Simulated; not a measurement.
# SiC (P6_3mc): C_Si (site 2), q = +2

Wanted: the geometry of C_Si (site 2) at charge +2 in SiC (P6_3mc), and the states that it brings. We take a cell of 108 host atoms with 1 Si taken out and 1 C put in.

Program: an electronic-structure code. Level of theory: plane-wave PAW DFT, r2SCAN; relaxation and single points of a defect supercell at fixed charge in a uniform background. Results are calculated unless marked as measured.

## Step 1: Starting point

The cell holds 108 atoms: 53 Si and 55 C. Its edges and angles: a = 9.236 Å, b = 9.236 Å, c = 15.108 Å, α = 90.0°, β = 90.0°, γ = 120.0°. It derives from SiC (space group P6_3mc). Nearest the centre at fractional (0.556, 0.444, 0.667): C51 at 0.00 Å, C45 at 1.88 Å, C93 at 1.88 Å, C57 at 1.88 Å, C59 at 1.89 Å, Si15 at 3.08 Å, Si39 at 3.08 Å, Si3 at 3.08 Å. The cell carries charge +2.

Known beforehand: the electronic dielectric constant, (7.09, 7.09, 7.35), and the static one, (10.43, 10.43, 10.95), computed on the host (DFPT, PBEsol, on the r2SCAN cell), and a cell off the functional's own equilibrium shifts the ionic part.

The cell's shortest repeat is 9.2 Å.

## Step 2: Relaxation, r2SCAN

Random displacements of about 0.05 Å break the site symmetry at the start, so that the relaxation can reach a distorted minimum if there is one. Forces are taken at one point at (¼, ¼, ¼). The cell holds 2 electrons fewer than the neutral one, with a uniform background that keeps it neutral on the whole.

The input, qp2.relax/input.yaml:

```yaml
crystal:
  lattice:
    - [9.23599493, 0.0, 0.0]
    - [-4.61799746, 7.99860624, 0.0]
    - [0.0, 0.0, 15.1078644]
  atoms:
    - { symbol: Si, position: [0.11111111, 0.22222222, 0.8329854] }
    - { symbol: Si, position: [0.22222222, 0.11111111, 0.3329854] }
    - { symbol: Si, position: [0.22222222, 0.11111111, 0.66650102] }
[... 5 atom lines left out ...]
    - { symbol: C, position: [0.11111111, 0.22222222, 0.70799668] }
[... 1 atom line left out ...]
    - { symbol: C, position: [0.22222222, 0.11111111, 0.54152848] }
[... 3 atom lines left out ...]
    - { symbol: Si, position: [0.22222222, 0.44444444, 0.66650102] }
[... 5 atom lines left out ...]
    - { symbol: C, position: [0.11111111, 0.55555556, 0.70799668] }
[... 1 atom line left out ...]
    - { symbol: C, position: [0.22222222, 0.44444444, 0.54152848] }
[... 5 atom lines left out ...]
    - { symbol: Si, position: [0.0, 0.66666667, 0.49972248] }
[... 1 atom line left out ...]
    - { symbol: C, position: [0.0, 0.66666667, 0.87436694] }
[... 1 atom line left out ...]
    - { symbol: C, position: [0.11111111, 0.88888889, 0.70799668] }
[... 3 atom lines left out ...]
    - { symbol: Si, position: [0.44444444, 0.22222222, 0.8329854] }
[... 1 atom line left out ...]
    - { symbol: Si, position: [0.55555556, 0.11111111, 0.66650102] }
[... 1 atom line left out ...]
    - { symbol: Si, position: [0.33333333, 0.0, 0.49972248] }
[... 1 atom line left out ...]
    - { symbol: C, position: [0.33333333, 0.0, 0.87436694] }
[... 1 atom line left out ...]
    - { symbol: C, position: [0.44444444, 0.22222222, 0.70799668] }
[... 1 atom line left out ...]
    - { symbol: C, position: [0.55555556, 0.11111111, 0.54152848] }
[... 1 atom line left out ...]
    - { symbol: Si, position: [0.44444444, 0.55555556, 0.8329854] }
    - { symbol: Si, position: [0.55555556, 0.44444444, 0.3329854] }
    - { symbol: C, position: [0.55555556, 0.44444444, 0.66650102] }
[... 1 atom line left out ...]
    - { symbol: Si, position: [0.33333333, 0.33333333, 0.49972248] }
[... 1 atom line left out ...]
    - { symbol: C, position: [0.33333333, 0.33333333, 0.87436694] }
    - { symbol: C, position: [0.33333333, 0.33333333, 0.37436694] }
    - { symbol: C, position: [0.44444444, 0.55555556, 0.70799668] }
[... 1 atom line left out ...]
    - { symbol: C, position: [0.55555556, 0.44444444, 0.54152848] }
[... 3 atom lines left out ...]
    - { symbol: Si, position: [0.55555556, 0.77777778, 0.66650102] }
[... 1 atom line left out ...]
    - { symbol: Si, position: [0.33333333, 0.66666667, 0.49972248] }
[... 1 atom line left out ...]
    - { symbol: C, position: [0.33333333, 0.66666667, 0.87436694] }
[... 1 atom line left out ...]
    - { symbol: C, position: [0.44444444, 0.88888889, 0.70799668] }
[... 1 atom line left out ...]
    - { symbol: C, position: [0.55555556, 0.77777778, 0.54152848] }
[... 1 atom line left out ...]
    - { symbol: Si, position: [0.77777778, 0.22222222, 0.8329854] }
[... 7 atom lines left out ...]
    - { symbol: C, position: [0.77777778, 0.22222222, 0.70799668] }
[... 3 atom lines left out ...]
    - { symbol: Si, position: [0.77777778, 0.55555556, 0.8329854] }
[... 1 atom line left out ...]
    - { symbol: Si, position: [0.88888889, 0.44444444, 0.66650102] }
[... 1 atom line left out ...]
    - { symbol: Si, position: [0.66666667, 0.33333333, 0.49972248] }
[... 1 atom line left out ...]
    - { symbol: C, position: [0.66666667, 0.33333333, 0.87436694] }
    - { symbol: C, position: [0.66666667, 0.33333333, 0.37436694] }
    - { symbol: C, position: [0.77777778, 0.55555556, 0.70799668] }
[... 1 atom line left out ...]
    - { symbol: C, position: [0.88888889, 0.44444444, 0.54152848] }
[... 1 atom line left out ...]
    - { symbol: Si, position: [0.77777778, 0.88888889, 0.8329854] }
[... 1 atom line left out ...]
    - { symbol: Si, position: [0.88888889, 0.77777778, 0.66650102] }
[... 1 atom line left out ...]
    - { symbol: Si, position: [0.66666667, 0.66666667, 0.49972248] }
[... 1 atom line left out ...]
    - { symbol: C, position: [0.66666667, 0.66666667, 0.87436694] }
    - { symbol: C, position: [0.66666667, 0.66666667, 0.37436694] }
    - { symbol: C, position: [0.77777778, 0.88888889, 0.70799668] }
[... 1 atom line left out ...]
    - { symbol: C, position: [0.88888889, 0.77777778, 0.54152848] }
    - { symbol: C, position: [0.77777778, 0.88888889, 0.04152848] }
  host:
    repeats: [3, 3, 1]
    atoms:
      - { symbol: Si, position: [0.33333333, 0.66666667, 0.8329854] }
      - { symbol: Si, position: [0.66666667, 0.33333333, 0.3329854] }
      # ... 10 more atoms of the perfect host
total_charge: 2
basis:
  ecutwfc: 500
  xc_grid: 2
hamiltonian:
  xc: r2scan
  pseudopotentials: { kind: paw, paw: { folder: soft_1 } }
kpoints:
  mp_grid: { grid: [1, 1, 1], shift: [0.25, 0.25, 0.25] }
scf:
  occupations: { method: fixed }
  max_iter: 100
output:
  forces: true
  charged_corrections:
    epsilon: [7.09, 7.09, 7.35]
    static_epsilon: [10.43, 10.43, 10.95]
    defect_position: [0.555556, 0.444444, 0.666501]
relax:
  f_tol: 0.02
  max_steps: 80
  random_displacement: { amplitude: 0.05, seed: 8784 }
checkpoint:
  write: "../qp2.relax.run"
  compress: false
  write_wavefunctions: true
  write_every: 100000
```

The run is started by

```sh
> dft run input.yaml --threads 8 --pin off --max-ram 15073MiB --backend cpu --events-out ev --progress --plain --runs-dir out
```

Numbers of over 12 decimals in the logs are rounded to 6 here.

The program printed:

```text
[... repeated set-up lines and file paths are left out, and long positions are rounded to six places ...]
Engine: dft, aarch64-unknown-linux-gnu
Pseudopotentials: kind: paw
Pseudopotential: Si, paw, valence charge 4, recommended cutoff 500 eV (meta_gga), soft_1/Si.paw
Pseudopotential: C, paw, valence charge 4, recommended cutoff 500 eV (meta_gga), soft_1/C.paw
Functional definition: r2SCAN
  parameter k0 = 0.174
  parameter k1 = 0.065
  parameter a1 = 4.9479
  exchange = r2scan_x(k0 = k0, k1 = k1, a1 = a1)
  correlation = r2scan_c
Crystal: 108 atoms, lattice volume = 1116.095 Å³
Basis set: ecut = 500 eV, 28399 PW (Γ), exchange–correlation on 144×144×240 points (8 copies of the dense FFT grid, shifted against one another)
Bands: 323, of which v1, the nominal top of the filled ones, is band 215 counted from 1 (214 counted from 0)
Symmetry: 1 space group operations
k-points: 1
Non-local potential: Si, projectors of the file, l = 0: 2, l = 1: 2, l = 2: 1
Non-local potential: C, projectors of the file, l = 0: 2, l = 1: 2, l = 2: 1
PAW form: soft (Blöchl's): semilocal exchange-correlation on the pseudo side does not see the compensation charge
PAW frozen core: Si, regenerated for the run's functional (the file was generated under x = pbe(κ = 0.804, μ = 0.219515), c = pbe(β = 0.066725))
PAW frozen core: C, regenerated for the run's functional (the file was generated under x = pbe(κ = 0.804, μ = 0.219515), c = pbe(β = 0.066725))
PAW one-centre angular grid: Si, 302 points (default); XC on 160 Gauss nodes
PAW one-centre angular grid: C, 302 points (default); XC on 219 of its mesh's 2255 points in the sphere
Initial density: superposition of atomic densities (chi_scale 0.1, normalization cell, long waves kept (reshape's long-wave potential 0.26 eV rms))
Initial wavefunctions: pseudopotential atomic-orbital guess
Functional: x = r2scan, c = r2scan; τ floored in thin density (d = 2e-4 eV/Å³)
SCF iter   1: F=—  HF=-47818.420392 eV  |F-HF|=—  |Δ(HF+E_count)|=         —  Δρ=1.34e-1  dr2=2.61e2  dr2_τ=2.72e1  ethr=3.10e-3  ⟨swp⟩=5.0  Hψ=1102  notcnv=0  defer=105
preconditioner: auto → Resta (q_TF=auto, 2.327 Å⁻¹)  ε∞=3.9  [insulator: Δε(μ)=0.089 eV  Ē_g=13.581 eV  n_scr=244 (ndim 8)  ℏωp=23.0 eV  f_vac=0.000  ε∞_Penn≈3.9]
SCF iter   2: F=—  HF=-47756.693502 eV  |F-HF|=—  |Δ(HF+E_count)|=    6.17e1  Δρ=5.02e-2  dr2=3.09e1  dr2_τ=3.37e0  ethr=3.10e-3  ⟨swp⟩=4.0  Hψ=678  notcnv=0  defer=102
SCF iter   3: F=—  HF=-47758.325096 eV  |F-HF|=—  |Δ(HF+E_count)|=    1.63e0  Δρ=2.30e-2  dr2=1.17e1  dr2_τ=3.59e-1  ethr=3.10e-3  ⟨swp⟩=3.0  Hψ=762  notcnv=0  defer=105
SCF iter   4: F=—  HF=-47758.083271 eV  |F-HF|=—  |Δ(HF+E_count)|=   2.42e-1  Δρ=1.16e-2  dr2=1.90e0  dr2_τ=6.39e-2  ethr=2.72e-3  ⟨swp⟩=3.0  Hψ=302  notcnv=0  defer=106
SCF iter   5: F=—  HF=-47758.147038 eV  |F-HF|=—  |Δ(HF+E_count)|=   6.38e-2  Δρ=3.83e-3  dr2=1.97e-1  dr2_τ=1.89e-2  ethr=4.42e-4  ⟨swp⟩=3.0  Hψ=499  notcnv=0  defer=105
SCF iter   6: F=—  HF=-47758.139214 eV  |F-HF|=—  |Δ(HF+E_count)|=   7.82e-3  Δρ=1.02e-3  dr2=1.62e-2  dr2_τ=8.73e-4  ethr=4.57e-5  ⟨swp⟩=3.0  Hψ=387  notcnv=0  defer=106
SCF iter   7: F=—  HF=-47758.140436 eV  |F-HF|=—  |Δ(HF+E_count)|=   1.22e-3  Δρ=4.56e-4  dr2=4.34e-3  dr2_τ=2.91e-4  ethr=3.78e-6  ⟨swp⟩=3.0  Hψ=421  notcnv=0  defer=106
SCF iter   8: F=—  HF=-47758.139767 eV  |F-HF|=—  |Δ(HF+E_count)|=   6.68e-4  Δρ=1.22e-4  dr2=1.99e-4  dr2_τ=1.23e-5  ethr=1.01e-6  ⟨swp⟩=2.0  Hψ=484  notcnv=0  defer=106
SCF iter   9: F=—  HF=-47758.139796 eV  |F-HF|=—  |Δ(HF+E_count)|=   2.87e-5  Δρ=3.77e-5  dr2=1.66e-5  dr2_τ=1.60e-6  ethr=4.62e-8  ⟨swp⟩=2.0  Hψ=387  notcnv=0  defer=106
SCF iter  10: F=-47758.139800 eV  HF=-47758.139800 eV  |F-HF|=6.19e-7  |Δ(HF+E_count)|=   4.21e-6  Δρ=1.34e-5  dr2=2.26e-6  dr2_τ=1.57e-7  ethr=2.33e-9  ⟨swp⟩=4.0  Hψ=957  notcnv=0
SCF 1 converged in 10 iterations: F = -47758.139800 eV  dr2 = 2.26e-6
  greatest PAW one-centre occupation: 0.668 electrons in one spin orbital (limit 2), on the C atom at site 35 (counted from 0), in its partial waves of l = 0
relax step   1: F+E_penalty+E_count = -47758.13979977 eV  Δ(F+E_penalty+E_count) = +0.000e0 eV  max|allowed force component| = 2.373e0 eV/Å  Δτ_max = 0.0000 Å  (10 SCF iters, dr2 threshold 1.00e-5 eV, accepted)
[... the SCF cycles and remarks between the steps are left out from here to the last step ...]
relax step   2: F+E_penalty+E_count = -47761.77192139 eV  Δ(F+E_penalty+E_count) = -3.632e0 eV  max|allowed force component| = 1.788e0 eV/Å  Δτ_max = 0.1746 Å  (7 SCF iters, dr2 threshold 1.00e-4 eV, accepted)
relax step   3: F+E_penalty+E_count = -47763.01006516 eV  Δ(F+E_penalty+E_count) = -1.238e0 eV  max|allowed force component| = 2.527e-1 eV/Å  Δτ_max = 0.1137 Å  (7 SCF iters, dr2 threshold 1.00e-4 eV, accepted)
relax step   4: F+E_penalty+E_count = -47763.02952569 eV  Δ(F+E_penalty+E_count) = -1.946e-2 eV  max|allowed force component| = 1.917e-1 eV/Å  Δτ_max = 0.0226 Å  (6 SCF iters, dr2 threshold 3.99e-6 eV, accepted)
relax step   5: F+E_penalty+E_count = -47763.03295001 eV  Δ(F+E_penalty+E_count) = -3.424e-3 eV  max|allowed force component| = 5.044e-2 eV/Å  Δτ_max = 0.0091 Å  (5 SCF iters, dr2 threshold 2.30e-6 eV, accepted)
relax step   6: F+E_penalty+E_count = -47763.03330404 eV  Δ(F+E_penalty+E_count) = -3.540e-4 eV  max|allowed force component| = 2.224e-2 eV/Å  Δτ_max = 0.0022 Å  (6 SCF iters, accepted)
SCF iter   1: F=—  HF=-47763.033881 eV  |F-HF|=—  |Δ(HF+E_count)|=         —  Δρ=1.19e-4  dr2=3.13e-4  dr2_τ=8.85e-5  ethr=4.12e-7  ⟨swp⟩=4.0  Hψ=614  notcnv=0  defer=106
SCF iter   2: F=—  HF=-47763.033864 eV  |F-HF|=—  |Δ(HF+E_count)|=   1.75e-5  Δρ=4.85e-5  dr2=9.00e-5  dr2_τ=3.06e-6  ethr=7.27e-8  ⟨swp⟩=3.0  Hψ=494  notcnv=0  defer=102
SCF iter   3: F=—  HF=-47763.033414 eV  |F-HF|=—  |Δ(HF+E_count)|=   4.50e-4  Δρ=3.38e-5  dr2=1.15e-5  dr2_τ=1.94e-7  ethr=2.09e-8  ⟨swp⟩=2.0  Hψ=291  notcnv=0  defer=102
SCF iter   4: F=—  HF=-47763.033413 eV  |F-HF|=—  |Δ(HF+E_count)|=   1.28e-6  Δρ=9.20e-6  dr2=8.37e-7  dr2_τ=1.99e-8  ethr=2.66e-9  ⟨swp⟩=2.0  Hψ=436  notcnv=0  defer=102
SCF iter   5: F=-47763.033413 eV  HF=-47763.033413 eV  |F-HF|=4.31e-9  |Δ(HF+E_count)|=   9.76e-9  Δρ=2.00e-6  dr2=3.32e-8  dr2_τ=2.25e-9  ethr=2.33e-11  ⟨swp⟩=3.0  Hψ=1139  notcnv=0
SCF 7 converged in 5 iterations: F = -47763.033413 eV  dr2 = 3.32e-8
relax step   7: F+E_penalty+E_count = -47763.03341294 eV  Δ(F+E_penalty+E_count) = -1.089e-4 eV  max|allowed force component| = 4.868e-3 eV/Å  Δτ_max = 0.0019 Å  (5 SCF iters, accepted)
NSCF: frozen V_eff on 1 k-points
the band table was solved once a step of the walk had ended and its energy, with any forces and stress, was formed, with the checks that follow a solve (1736 applications of the Hamiltonian). They found nothing against the state; [...]
iter 1 solved again at ethr=7.73e-12 eV; its pass at ethr=3.10e-3 eV (dr2=3.32e-8 eV) is discarded
SCF iter   1: F=—  HF=-47763.033413 eV  |F-HF|=—  |Δ(HF+E_count)|=         —  Δρ=2.00e-6  dr2=3.32e-8  dr2_τ=2.26e-9  ethr=7.73e-12  ⟨swp⟩=1.0  Hψ=898  notcnv=0
SCF iter   2: F=-47763.033413 eV  HF=-47763.033413 eV  |F-HF|=3.70e-9  |Δ(HF+E_count)|=   7.10e-9  Δρ=1.16e-6  dr2=1.07e-8  dr2_τ=2.87e-10  ethr=7.72e-12  ⟨swp⟩=3.0  Hψ=703  notcnv=0
SCF 8 converged in 2 iterations: F = -47763.033413 eV  dr2 = 1.07e-8
NSCF: frozen V_eff on 1 k-points
the band table was solved once a step of the walk had ended and its energy, with any forces and stress, was formed, with the checks that follow a solve (1048 applications of the Hamiltonian). They found nothing against the state; [...]
SCF converged after 2 iterations
Free energy (F): -47763.033413 eV
Harris-Foulkes:  -47763.033413 eV  (|F-HF|=3.70e-9)
Internal energy: -47763.033413 eV  (E = F + TS)
E sigma→0 (E₀):  -47763.033413 eV
Fermi energy:    8.925721 eV
--- Per-component energies (eV) ---
  E_band       = 1310.491775
  E_kinetic    = 7178.255359
  E_local      = -5216.636347  (includes V_loc(G=0)·N_el)
  E_nonlocal   = 2372.608411
  E_hartree    = 1755.338835
  E_xc         = -5435.712054
  E_vxc        = -6324.876173  (∫ρ·V_xc dr)
  E_paw        = -33052.068471  (= ΣΔE_a)
  E_vpaw       = -504.753905  (= ΣTr[D̂ρ^β])
  E_aug_tail   = 0.000794  (compensation charges beyond the density's cutoff)
  E_vtau       = 295.216085  (kinetic-family band-sum trace: ∫τ·v_τ [+ j·A + Jᵃ·Aᵃ] dr)
  E_ewald      = -15359.406422
  E_core_change = -5.413518  (= ΣΔE_core)
  E_smearing   = -0.000000  (= −TS)
  E_closure    = 0.000000  (closes the sum)
  E_deformation_potential = 35.931450  (in the stress; not in F)
  Σ components = -47763.033413   (vs F -47763.033413, Δ=0.00e0)
--- Forces (eV/Å), atoms counted from 1 ---
  atom   1  Si    -0.00035233    -0.00104650    -0.00094191
  atom   2  Si    -0.00015711     0.00044845    -0.00133668
  atom   3  Si     0.00189381     0.00077908    -0.00092288
  [... 11 atoms left out ...]
  atom  15  Si     0.00267074    -0.00058041    -0.00036847
  [... 23 atoms left out ...]
  atom  39  Si     0.00043176    -0.00125339    -0.00123424
  [... 5 atoms left out ...]
  atom  45  C     -0.00159802     0.00032755     0.00194822
  [... 5 atoms left out ...]
  atom  51  C     -0.00004591    -0.00056296    -0.00536112
  [... 5 atoms left out ...]
  atom  57  C     -0.00146391     0.00094161     0.00051335
  [... 1 atom left out ...]
  atom  59  C     -0.00163399     0.00086019     0.00009112
  [... 3 atoms left out ...]
  atom  63  Si     0.00217356    -0.00301035    -0.00050255
  [... 29 atoms left out ...]
  atom  93  C      0.00053677     0.00218763     0.00242024
  [... 5 atoms left out ...]
  atom  99  Si     0.00034806    -0.00181484     0.00000717
  [... 9 atoms left out ...]
  max |Σ_I F_I| component: 5.17e-2 eV/Å
--- Charged-cell corrections in eV (Makov–Payne, q = +2.000 e, ε = [10.430, 10.430, 10.950]) ---
  F (periodic)     = -47763.033413  (uncorrected; the corrections below are reported, never added to it)
  E_corr1          = +0.666091  (monopole, q²α_M/2ε̄L, of the cell on which ε is isotropic)
  F Makov-Payne    = -47762.367322  (F + E_corr1; no measured alignment; for a localised charge, not one spread in a band: unchecked)
  no potential alignment in this run, which stands beside a crystal: run the host's input off dft write-host-input, and read the two finished runs by dft place-levels (neither reads a slab, a wire or a sheet, whose cell leaves a vacuum)
--- Band table (eV) ---
  k-point 0: bands = ["-6.7028", "-6.3337", "-6.1234", "-5.9915", [... 315 left out ...] "17.9752", "17.9889", "17.9992", "18.0481"]
--- Relaxed structure (7 steps of the walk, 7 accepted, 0 SCFs on fresh bases) ---
  F+E_penalty+E_count = -47763.03341294 eV   max|allowed force component| = 4.868e-3 eV/Å
  atoms:
    - { symbol: Si, position: [0.112567, 0.220790, 0.833006] }
    - { symbol: Si, position: [0.221383, 0.113372, 0.333819] }
    - { symbol: Si, position: [0.225354, 0.115101, 0.665780] }
    [... 11 atoms left out ...]
    - { symbol: Si, position: [0.225512, 0.442749, 0.665896] }
    [... 23 atoms left out ...]
    - { symbol: Si, position: [0.557444, 0.115106, 0.665962] }
    [... 5 atoms left out ...]
    - { symbol: C, position: [0.456759, 0.245737, 0.703250] }
    [... 5 atoms left out ...]
    - { symbol: C, position: [0.556181, 0.443357, 0.666736] }
    [... 5 atoms left out ...]
    - { symbol: C, position: [0.455837, 0.544110, 0.703275] }
    [... 1 atom left out ...]
    - { symbol: C, position: [0.553989, 0.445345, 0.555062] }
    [... 3 atoms left out ...]
    - { symbol: Si, position: [0.557187, 0.774336, 0.665964] }
    [... 29 atoms left out ...]
    - { symbol: C, position: [0.754032, 0.543151, 0.703272] }
    [... 5 atoms left out ...]
    - { symbol: Si, position: [0.884496, 0.774375, 0.665883] }
    [... 9 atoms left out ...]
```

Elapsed: 2.2 min, on 8 threads of Arm Neoverse V1, shared host; peak memory 3 GiB; 17 min of CPU time.

The steps of the relaxation:

| step | energy less that of the first step (eV) | largest force component (eV/Å) |
| --- | --- | --- |
| 1 | 0.0000 | 2.3729 |
| 2 | -3.6321 | 1.7878 |
| 3 | -4.8703 | 0.2527 |
| 4 | -4.8897 | 0.1917 |
| 5 | -4.8932 | 0.0504 |
| 6 | -4.8935 | 0.0222 |
| 7 | -4.8936 | 0.0049 |

The atoms that moved most (Å, from the sites as typed, ahead of the random displacement):

| atom | dx | dy | dz | length |
| --- | --- | --- | --- | --- |
| C59 | -0.018 | 0.007 | 0.206 | 0.207 |
| C93 | -0.161 | -0.099 | -0.070 | 0.202 |
| C45 | 0.006 | 0.188 | -0.070 | 0.201 |
| C57 | 0.159 | -0.091 | -0.070 | 0.196 |
| Si49 | 0.050 | -0.026 | -0.030 | 0.064 |
| Si89 | -0.031 | 0.016 | 0.050 | 0.061 |
| Si101 | -0.016 | -0.012 | 0.054 | 0.057 |
| Si53 | -0.001 | 0.016 | 0.052 | 0.055 |

The largest force component ends at 0.0049 eV/Å, within the tolerance of 0.02 eV/Å. The energy fell by 4.89 eV, counted from the randomly displaced start.

Neighbours of C51 at the end:

| atom | distance (Å) |
| --- | --- |
| C45 | 1.674 |
| C93 | 1.676 |
| C59 | 1.687 |
| C57 | 1.701 |
| Si89 | 3.018 |
| Si49 | 3.027 |
| Si37 | 3.032 |
| Si85 | 3.036 |
| Si39 | 3.038 |
| Si87 | 3.039 |
| Si101 | 3.042 |
| Si3 | 3.044 |
| Si53 | 3.044 |
| Si99 | 3.045 |
| Si15 | 3.051 |
| Si63 | 3.052 |

Among the atoms that came to bonding distance: C45–C51 1.67 Å (from 1.88); C57–C51 1.70 Å (from 1.88); C59–C51 1.69 Å (from 1.89).

[end of part 1 of 2]

[Logs are printed without paths, hosts, clocks, repeated set-up lines and the standing remarks that a program may print on its own settings, such as how far it seeks lower states.]

[Hosts, paths, dates, database ids (printed as entryN), source tags and the programs' standing remarks are cut or masked in the printed files.]

[A defect's name tells the site on which it was built; relaxed atoms can leave that site.]

[For some hosts the program warned that the k-mesh of the response run may be too coarse for force constants and the static dielectric constant; such warnings are not shown here.]
